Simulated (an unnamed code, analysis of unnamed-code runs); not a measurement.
**MgO (Fm-3m): In_Mg, q = 0**

Wanted: the geometry of In_Mg at charge 0 in MgO (Fm-3m), and the states that it brings. We take a cell of 64 host atoms with 1 Mg taken out and 1 In put in.

Main program and level: unnamed code; plane-wave PAW DFT, PBEsol; relaxation and single points of a defect supercell.

## 1. The starting structure

The cell holds 64 atoms: 31 Mg, 32 O and 1 In. Its edges and angles: a = 8.429 Å, b = 8.429 Å, c = 8.429 Å, α = 90.0°, β = 90.0°, γ = 90.0°. It derives from MgO (space group Fm-3m). Nearest the centre at fractional (0.500, 0.500, 0.500): In57 at 0.00 Å, O31 at 2.11 Å, O46 at 2.11 Å, O53 at 2.11 Å, O63 at 2.11 Å, O62 at 2.11 Å, O61 at 2.11 Å, Mg12 at 2.98 Å.

Screening for the image-charge correction: ε∞ = 3.25, ε0 = 10.37, from a response run on this crystal (DFPT, PBEsol) at that run's own cell.

The cell's shortest repeat is 8.4 Å.

The run is spin-polarised, with the moment locked to 1 μB.

## 2. Relaxing the atoms, PBEsol

Random displacements of about 0.05 Å break the site symmetry at the start, so that the relaxation can reach a distorted minimum if there is one. Forces are taken at the zone centre alone. The electron count is odd, so at least one spin is unpaired; this run locks the moment at 1 μB.

q0_M1.relax_smeared/input.yaml reads:

```yaml
crystal:
  lattice:
    - [8.4288076, 0.0, 0.0]
    - [0.0, 8.4288076, 0.0]
    - [0.0, 0.0, 8.4288076]
  atoms:
    - { symbol: Mg, position: [0.0, 0.0, 0.0] }
    - { symbol: Mg, position: [0.0, 0.25, 0.25] }
    - { symbol: Mg, position: [0.25, 0.0, 0.25] }
    - { symbol: Mg, position: [0.25, 0.25, 0.0] }
    - { symbol: O, position: [0.0, 0.0, 0.25] }
    - { symbol: O, position: [0.0, 0.25, 0.0] }
    - { symbol: O, position: [0.25, 0.0, 0.0] }
    - { symbol: O, position: [0.25, 0.25, 0.25] }
    - { symbol: Mg, position: [0.0, 0.0, 0.5] }
    - { symbol: Mg, position: [0.0, 0.25, 0.75] }
    - { symbol: Mg, position: [0.25, 0.0, 0.75] }
    - { symbol: Mg, position: [0.25, 0.25, 0.5] }
    - { symbol: O, position: [0.0, 0.0, 0.75] }
    - { symbol: O, position: [0.0, 0.25, 0.5] }
    - { symbol: O, position: [0.25, 0.0, 0.5] }
    - { symbol: O, position: [0.25, 0.25, 0.75] }
    - { symbol: Mg, position: [0.0, 0.5, 0.0] }
    - { symbol: Mg, position: [0.0, 0.75, 0.25] }
    - { symbol: Mg, position: [0.25, 0.5, 0.25] }
    - { symbol: Mg, position: [0.25, 0.75, 0.0] }
    - { symbol: O, position: [0.0, 0.5, 0.25] }
    - { symbol: O, position: [0.0, 0.75, 0.0] }
    - { symbol: O, position: [0.25, 0.5, 0.0] }
    - { symbol: O, position: [0.25, 0.75, 0.25] }
    - { symbol: Mg, position: [0.0, 0.5, 0.5] }
    - { symbol: Mg, position: [0.0, 0.75, 0.75] }
    - { symbol: Mg, position: [0.25, 0.5, 0.75] }
    - { symbol: Mg, position: [0.25, 0.75, 0.5] }
    - { symbol: O, position: [0.0, 0.5, 0.75] }
    - { symbol: O, position: [0.0, 0.75, 0.5] }
    - { symbol: O, position: [0.25, 0.5, 0.5] }
    - { symbol: O, position: [0.25, 0.75, 0.75] }
    - { symbol: Mg, position: [0.5, 0.0, 0.0] }
    - { symbol: Mg, position: [0.5, 0.25, 0.25] }
    - { symbol: Mg, position: [0.75, 0.0, 0.25] }
    - { symbol: Mg, position: [0.75, 0.25, 0.0] }
    - { symbol: O, position: [0.5, 0.0, 0.25] }
    - { symbol: O, position: [0.5, 0.25, 0.0] }
    - { symbol: O, position: [0.75, 0.0, 0.0] }
    - { symbol: O, position: [0.75, 0.25, 0.25] }
    - { symbol: Mg, position: [0.5, 0.0, 0.5] }
    - { symbol: Mg, position: [0.5, 0.25, 0.75] }
    - { symbol: Mg, position: [0.75, 0.0, 0.75] }
    - { symbol: Mg, position: [0.75, 0.25, 0.5] }
    - { symbol: O, position: [0.5, 0.0, 0.75] }
    - { symbol: O, position: [0.5, 0.25, 0.5] }
    - { symbol: O, position: [0.75, 0.0, 0.5] }
    - { symbol: O, position: [0.75, 0.25, 0.75] }
    - { symbol: Mg, position: [0.5, 0.5, 0.0] }
    - { symbol: Mg, position: [0.5, 0.75, 0.25] }
    - { symbol: Mg, position: [0.75, 0.5, 0.25] }
    - { symbol: Mg, position: [0.75, 0.75, 0.0] }
    - { symbol: O, position: [0.5, 0.5, 0.25] }
    - { symbol: O, position: [0.5, 0.75, 0.0] }
    - { symbol: O, position: [0.75, 0.5, 0.0] }
    - { symbol: O, position: [0.75, 0.75, 0.25] }
    - { symbol: In, position: [0.5, 0.5, 0.5] }
    - { symbol: Mg, position: [0.5, 0.75, 0.75] }
    - { symbol: Mg, position: [0.75, 0.5, 0.75] }
    - { symbol: Mg, position: [0.75, 0.75, 0.5] }
    - { symbol: O, position: [0.5, 0.5, 0.75] }
    - { symbol: O, position: [0.5, 0.75, 0.5] }
    - { symbol: O, position: [0.75, 0.5, 0.5] }
    - { symbol: O, position: [0.75, 0.75, 0.75] }
  host:
    repeats: [2, 2, 2]
    atoms:
      - { symbol: Mg, position: [0.0, 0.0, 0.0] }
      - { symbol: Mg, position: [0.0, 0.5, 0.5] }
      # ... 6 more atoms of the perfect host
basis:
  ecutwfc: 420
  xc_grid: 2
hamiltonian:
  xc: pbesol
kpoints:
  mp_grid: { grid: [1, 1, 1] }
magnetization:
  spin_polarized: true
  initial_magnetization: 1
  spin_locking: { lock_magnetization: hard }
scf:
  occupations: { method: fermi_dirac, width: 0.01 }
  max_iter: 100
output:
  forces: true
  charged_corrections:
    epsilon: 3.25
    static_epsilon: 10.37
    defect_position: [0.5, 0.5, 0.5]
relax:
  f_tol: 0.01
  max_steps: 80
  random_displacement: { amplitude: 0.05, seed: 1090 }
checkpoint:
  write: "../q0_M1.relax_smeared.run"
  compress: false
  write_wavefunctions: true
  write_every: 100000
```

The run is started by

```console
dft run input.yaml --threads 4 --pin off --max-ram 14131MiB --backend cpu --events-out ev --progress --plain --runs-dir out
```

Numbers of over 12 decimals in the logs are rounded to 6 here.

Log:

```text
[... repeated set-up lines and file paths are left out, and long positions are rounded to six places ...]
Engine: dft, aarch64-unknown-linux-gnu
Pseudopotentials: kind: paw
Pseudopotential: Mg, paw, valence charge 10, recommended cutoff 420 eV (normal), Mg.paw
Pseudopotential: O, paw, valence charge 6, recommended cutoff 420 eV (normal), O.paw
Pseudopotential: In, paw, valence charge 13, recommended cutoff 420 eV (normal), In.paw
Functional definition: PBEsol
  exchange = pbesol_x
  correlation = pbesol_c
Crystal: 64 atoms, lattice volume = 598.823 Å³
Basis set: ecut = 420 eV, 11753 PW (Γ), exchange–correlation on 120×120×120 points (8 copies of the dense FFT grid, shifted against one another)
Bands: 322, of which v1, the nominal top of the filled ones, is band 258 counted from 1 (257 counted from 0)
Symmetry: 1 space group operations
k-points: 1
Non-local potential: Mg, projectors of the file, l = 0: 3, l = 1: 2, l = 2: 1
Non-local potential: O, projectors of the file, l = 0: 2, l = 1: 2, l = 2: 1
Non-local potential: In, projectors of the file, l = 0: 2, l = 1: 2, l = 2: 2, l = 3: 2
PAW form: soft (Blöchl's): semilocal exchange-correlation on the pseudo side does not see the compensation charge
PAW frozen core: Mg, regenerated for the run's functional, and the local potential with it (the file was generated under x = pbe(κ = 0.804, μ = 0.219515), c = pbe(β = 0.066725))
PAW frozen core: O, regenerated for the run's functional, and the local potential with it (the file was generated under x = pbe(κ = 0.804, μ = 0.219515), c = pbe(β = 0.066725))
PAW frozen core: In, regenerated for the run's functional, and the local potential with it (the file was generated under x = pbe(κ = 0.804, μ = 0.219515), c = pbe(β = 0.066725))
PAW one-centre angular grid: Mg, 110 points (default); XC on 64 Gauss nodes
PAW one-centre angular grid: O, 110 points (default); XC on 64 Gauss nodes
PAW one-centre angular grid: In, 590 points (default); XC on 64 Gauss nodes
Initial density: superposition of atomic densities (chi_scale 0.1, normalization cell, long waves kept (reshape's long-wave potential 0.06 eV rms))
Starting moments: Σ|m| = 1 μB on 64 of 64 sites
Initial wavefunctions: pseudopotential atomic-orbital guess
Functional: x = pbesol(κ = 0.804, μ = 0.123457), c = pbesol(β = 0.046)
SCF iter   1: F=—  HF=-82836.592005 eV  |F-HF|=—  |Δ(HF+E_count)|=         —  Δρ=3.75e-2 (↑3.42e-2 ↓3.75e-2)  dr2=1.64e1  dr2_m=1.98e-2  M=1.000 μB ∫|m|=1.006 μB  β_m=0.30  ethr=3.10e-3  ⟨swp⟩=6.0  Hψ=2750  notcnv=0  defer=6
preconditioner: auto → Resta (q_TF=auto, 2.661 Å⁻¹)  ε∞=3.5  [insulator: Δε(μ)=2.414 eV  Ē_g=15.804 eV  σ=0.010 eV  W_gap=1.00  n_scr=178 (ndim 8)  ℏωp=24.8 eV  f_vac=0.000  D(μ)=0.00/eV (n_scr^D=0)  ε∞_Penn≈3.5]
spin=Collinear: Resta preconditioning applied to the charge; magnetization (m = ρ↑ − ρ↓) channel mixes plain (no charge-response kernel on spin).
SCF iter   2: F=—  HF=-82834.662440 eV  |F-HF|=—  |Δ(HF+E_count)|=    1.93e0  Δρ=2.59e-2 (↑2.36e-2 ↓2.59e-2)  dr2=8.30e0  dr2_m=1.20e-2  M=1.000 μB ∫|m|=1.013 μB  β_m=0.62  ethr=3.10e-3  ⟨swp⟩=2.0  Hψ=753  notcnv=0  defer=118
SCF iter   3: F=—  HF=-82834.117713 eV  |F-HF|=—  |Δ(HF+E_count)|=   5.45e-1  Δρ=4.51e-3 (↑4.36e-3 ↓4.51e-3)  dr2=2.88e-1  dr2_m=1.30e-3  M=1.000 μB ∫|m|=1.045 μB  β_m=0.68  ethr=1.61e-3  ⟨swp⟩=3.0  Hψ=1000  notcnv=0  defer=118
SCF iter   4: F=—  HF=-82834.171414 eV  |F-HF|=—  |Δ(HF+E_count)|=   5.37e-2  Δρ=1.55e-3 (↑1.55e-3 ↓1.44e-3)  dr2=4.42e-2  dr2_m=2.49e-4  M=1.000 μB ∫|m|=1.056 μB  β_m=0.68  ethr=5.60e-5  ⟨swp⟩=2.5  Hψ=878  notcnv=0  defer=119
SCF iter   5: F=—  HF=-82834.170797 eV  |F-HF|=—  |Δ(HF+E_count)|=   6.18e-4  Δρ=4.17e-4 (↑3.94e-4 ↓4.17e-4)  dr2=2.28e-3  dr2_m=1.01e-5  M=1.000 μB ∫|m|=1.057 μB  β_m=0.78  ethr=8.58e-6  ⟨swp⟩=3.0  Hψ=810  notcnv=0  defer=119
SCF iter   6: F=—  HF=-82834.171954 eV  |F-HF|=—  |Δ(HF+E_count)|=   1.16e-3  Δρ=1.81e-4 (↑1.81e-4 ↓1.78e-4)  dr2=5.14e-4  dr2_m=4.92e-7  M=1.000 μB ∫|m|=1.057 μB  β_m=0.69  ethr=4.43e-7  ⟨swp⟩=2.0  Hψ=860  notcnv=0  defer=119
SCF iter   7: F=—  HF=-82834.171915 eV  |F-HF|=—  |Δ(HF+E_count)|=   3.90e-5  Δρ=3.89e-5 (↑3.89e-5 ↓3.80e-5)  dr2=2.11e-5  dr2_m=6.16e-7  M=1.000 μB ∫|m|=1.057 μB  β_m=0.81  ethr=9.98e-8  ⟨swp⟩=2.0  Hψ=789  notcnv=0  defer=119
SCF iter   8: F=—  HF=-82834.171928 eV  |F-HF|=—  |Δ(HF+E_count)|=   1.34e-5  Δρ=9.79e-6 (↑9.79e-6 ↓9.51e-6)  dr2=1.48e-6  dr2_m=2.88e-8  M=1.000 μB ∫|m|=1.057 μB  β_m=0.83  ethr=4.85e-10  ⟨swp⟩=4.0  Hψ=1791  notcnv=0
SCF iter   9: F=-82834.171928 eV  HF=-82834.171929 eV  |F-HF|=5.43e-7  |Δ(HF+E_count)|=   6.11e-7  Δρ=6.14e-6 (↑6.14e-6 ↓5.94e-6)  dr2=6.55e-7  dr2_m=1.39e-9  M=1.000 μB ∫|m|=1.057 μB  ethr=2.87e-10  ⟨swp⟩=3.0  Hψ=1434  notcnv=0
SCF 1 converged in 9 iterations: F = -82834.171928 eV  dr2 = 6.55e-7
  greatest PAW one-centre occupation: 1.000 electrons in one spin orbital (limit 2), on the Mg atom at site 24 (counted from 0), in its partial waves of l = 0
relax step   1: F+E_penalty+E_count = -82834.17192802 eV  Δ(F+E_penalty+E_count) = +0.000e0 eV  max|allowed force component| = 1.336e0 eV/Å  Δτ_max = 0.0000 Å  (9 SCF iters, dr2 threshold 2.50e-6 eV, accepted)
[... the SCF cycles and remarks between the steps are left out from here to the last step ...]
relax step   2: F+E_penalty+E_count = -82834.95617917 eV  Δ(F+E_penalty+E_count) = -7.843e-1 eV  max|allowed force component| = 6.597e-1 eV/Å  Δτ_max = 0.0577 Å  (5 SCF iters, dr2 threshold 1.00e-4 eV, accepted)
relax step   3: F+E_penalty+E_count = -82835.35511689 eV  Δ(F+E_penalty+E_count) = -3.989e-1 eV  max|allowed force component| = 4.140e-2 eV/Å  Δτ_max = 0.0580 Å  (5 SCF iters, dr2 threshold 2.72e-5 eV, accepted)
relax step   4: F+E_penalty+E_count = -82835.35559849 eV  Δ(F+E_penalty+E_count) = -4.816e-4 eV  max|allowed force component| = 8.552e-3 eV/Å  Δτ_max = 0.0029 Å  (6 SCF iters, dr2 threshold 1.07e-7 eV, accepted)
iter 1 solved again at ethr=1.07e-12 eV; its pass at ethr=3.10e-3 eV (dr2=5.53e-9 eV) is discarded
SCF iter   1: F=—  HF=-82835.355598 eV  |F-HF|=—  |Δ(HF+E_count)|=         —  Δρ=5.88e-7 (↑5.88e-7 ↓5.64e-7)  dr2=5.48e-9  dr2_m=9.01e-11  M=1.000 μB ∫|m|=1.059 μB  β_m=0.30  ethr=1.07e-12  ⟨swp⟩=2.0  Hψ=2270  notcnv=0  defer=120
SCF iter   2: F=-82835.355598 eV  HF=-82835.355598 eV  |F-HF|=2.33e-10  |Δ(HF+E_count)|=  7.13e-10  Δρ=3.04e-7 (↑3.04e-7 ↓2.78e-7)  dr2=1.36e-9  dr2_m=4.80e-11  M=1.000 μB ∫|m|=1.059 μB  ethr=1.06e-12  ⟨swp⟩=2.0  Hψ=1014  notcnv=0
SCF 5 converged in 2 iterations: F = -82835.355598 eV  dr2 = 1.36e-9
relax step   5: F+E_penalty+E_count = -82835.35559849 eV  Δ(F+E_penalty+E_count) = -2.387e-9 eV  max|allowed force component| = 8.556e-3 eV/Å  Δτ_max = 0.0000 Å  (2 SCF iters, accepted)
NSCF: frozen V_eff on 1 k-points
the band table was solved once a step of the walk had ended and its energy, with any forces and stress, was formed, with the checks that follow a solve (2303 applications of the Hamiltonian). They found nothing against the state; [...]
SCF converged after 2 iterations
Magnetization: 1.0000 μB (258.0000 up, 257.0000 down)
Absolute magnetization: 1.0424 μB (∫|ρ↑−ρ↓|, with the PAW one-centre terms)
Spin contamination: 0.0002 ħ² per cell (⟨S²⟩ above its minimum at these occupations)
Per-site moments (μB) at R_I (Å): [(0.00261527, 0.868062), (0.00258387, 0.867191), (0.00258427, 0.867213), [... 61 left out ...]
Free energy (F): -82835.355598 eV
Harris-Foulkes:  -82835.355598 eV  (|F-HF|=2.33e-10)
Internal energy: -82835.355598 eV  (E = F + TS)
E sigma→0 (E₀):  -82835.355598 eV
Fermi energy:    12.359777 (↑ 13.255011, ↓ 10.343672) eV
--- Per-component energies (eV) ---
  E_band       = -8935.574955
  E_kinetic    = 8339.934896
  E_local      = -50571.007256  (includes V_loc(G=0)·N_el)
  E_nonlocal   = 4878.528021
  E_hartree    = 17505.355627
  E_xc         = -3512.893769
  E_vxc        = -4351.299002  (∫ρ·V_xc dr)
  E_paw        = -17665.750389  (= ΣΔE_a)
  E_vpaw       = -2242.522145  (= ΣTr[D̂ρ^β])
  E_aug_tail   = 0.080282  (compensation charges beyond the density's cutoff)
  E_ewald      = -41812.792857
  E_core_change = 3.189846  (= ΣΔE_core)
  E_smearing   = -0.000000  (= −TS)
  E_closure    = 0.000000  (closes the sum)
  Σ components = -82835.355598   (vs F -82835.355598, Δ=0.00e0)
--- Forces (eV/Å), atoms counted from 1 ---
  atom   1  Mg     0.00033830     0.00020935     0.00017490
  atom   2  Mg    -0.00012157     0.00126234     0.00068182
  [... 9 atoms left out ...]
  atom  12  Mg     0.00393433     0.00373209    -0.00071542
  [... 18 atoms left out ...]
  atom  31  O     -0.00814178     0.00043224    -0.00023630
  [... 2 atoms left out ...]
  atom  34  Mg     0.00004962     0.00391683     0.00390601
  [... 7 atoms left out ...]
  atom  42  Mg     0.00036007     0.00390369    -0.00372229
  [... 3 atoms left out ...]
  atom  46  O     -0.00007631    -0.00855626     0.00021962
  [... 6 atoms left out ...]
  atom  53  O     -0.00007300    -0.00012161    -0.00819256
  [... 3 atoms left out ...]
  atom  57  In     0.00015039    -0.00025834     0.00029296
  [... 3 atoms left out ...]
  atom  61  O     -0.00007052    -0.00017858     0.00799210
  atom  62  O     -0.00015649     0.00802497     0.00008586
  atom  63  O      0.00829004     0.00044254    -0.00012332
  [... 1 atom left out ...]
  max |Σ_I F_I| component: 3.43e-5 eV/Å
--- Band table (eV) ---
  k-point 0 ↑: bands = ["-63.6211", "-63.6197", "-63.6197", "-63.6197", [... 314 left out ...] "20.2128", "20.2129", "20.4046", "20.4046"]
  k-point 0 ↓: bands = ["-63.6186", "-63.6172", "-63.6172", "-63.6172", [... 314 left out ...] "20.2456", "20.2456", "20.4416", "20.4416"]
--- Relaxed structure (5 steps of the walk, 5 accepted, 0 SCFs on fresh bases) ---
  F+E_penalty+E_count = -82835.35559849 eV   max|allowed force component| = 8.556e-3 eV/Å
  atoms:
    - { symbol: Mg, position: [0.000878, 0.000254, 0.000614] }
    - { symbol: Mg, position: [0.000885, 0.249673, 0.250043] }
    [... 9 atoms left out ...]
    - { symbol: Mg, position: [0.246954, 0.246334, 0.500629] }
    [... 18 atoms left out ...]
    - { symbol: O, position: [0.241099, 0.500250, 0.500625] }
    [... 2 atoms left out ...]
    - { symbol: Mg, position: [0.500882, 0.246329, 0.246691] }
    [... 7 atoms left out ...]
    - { symbol: Mg, position: [0.500881, 0.246330, 0.754542] }
    [... 3 atoms left out ...]
    - { symbol: O, position: [0.500885, 0.240478, 0.500616] }
    [... 6 atoms left out ...]
    - { symbol: O, position: [0.500885, 0.500259, 0.240835] }
    [... 3 atoms left out ...]
    - { symbol: In, position: [0.500881, 0.500258, 0.500616] }
    [... 3 atoms left out ...]
    - { symbol: O, position: [0.500887, 0.500259, 0.760402] }
    - { symbol: O, position: [0.500885, 0.760041, 0.500617] }
    - { symbol: O, position: [0.760663, 0.500250, 0.500622] }
    [... 1 atom left out ...]
```

Run time: 40 s. Hardware: 4 threads of Arm Neoverse V1, shared host; peak memory 1.4 GiB.

Step by step:

```tsv
step	energy less that of the first step (eV)	largest force component (eV/Å)
1	0.0000	1.3358
2	-0.7843	0.6597
3	-1.1832	0.0414
4	-1.1837	0.0086
5	-1.1837	0.0086
```

The atoms that moved most (Å, from the sites as typed, ahead of the random displacement, the mean shift of all atoms taken out):

```tsv
atom	dx	dy	dz	length
O53	0.000	0.000	-0.082	0.082
O31	-0.082	0.000	0.000	0.082
O62	0.000	0.082	0.000	0.082
O61	0.000	0.000	0.082	0.082
O63	0.082	0.000	0.000	0.082
O46	0.000	-0.082	0.000	0.082
Mg59	0.033	0.000	0.033	0.047
Mg44	0.033	-0.033	0.000	0.047
```

The largest force component ends at 0.0086 eV/Å, within the tolerance of 0.01 eV/Å. The energy fell by 1.18 eV, counted from the randomly displaced start.

Neighbours of In57 at the end:

```tsv
atom	distance (Å)
O46	2.190
O31	2.190
O53	2.190
O63	2.190
O62	2.190
O61	2.190
Mg60	3.027
Mg19	3.027
Mg51	3.027
Mg58	3.027
Mg28	3.027
Mg12	3.027
Mg42	3.027
Mg50	3.027
Mg34	3.027
Mg27	3.027
```

[end of part 1 of 2]

[Logs are printed without paths, hosts, clocks, repeated set-up lines and the standing remarks that a program may print on its own settings, such as how far it seeks lower states.]

[Hosts, paths, dates, database ids (printed as entryN), source tags and the programs' standing remarks are cut or masked in the printed files.]

[A defect's name tells the site on which it was built; relaxed atoms can leave that site.]

[For some hosts the program warned that the k-mesh of the response run may be too coarse for force constants and the static dielectric constant; such warnings are not shown here.]
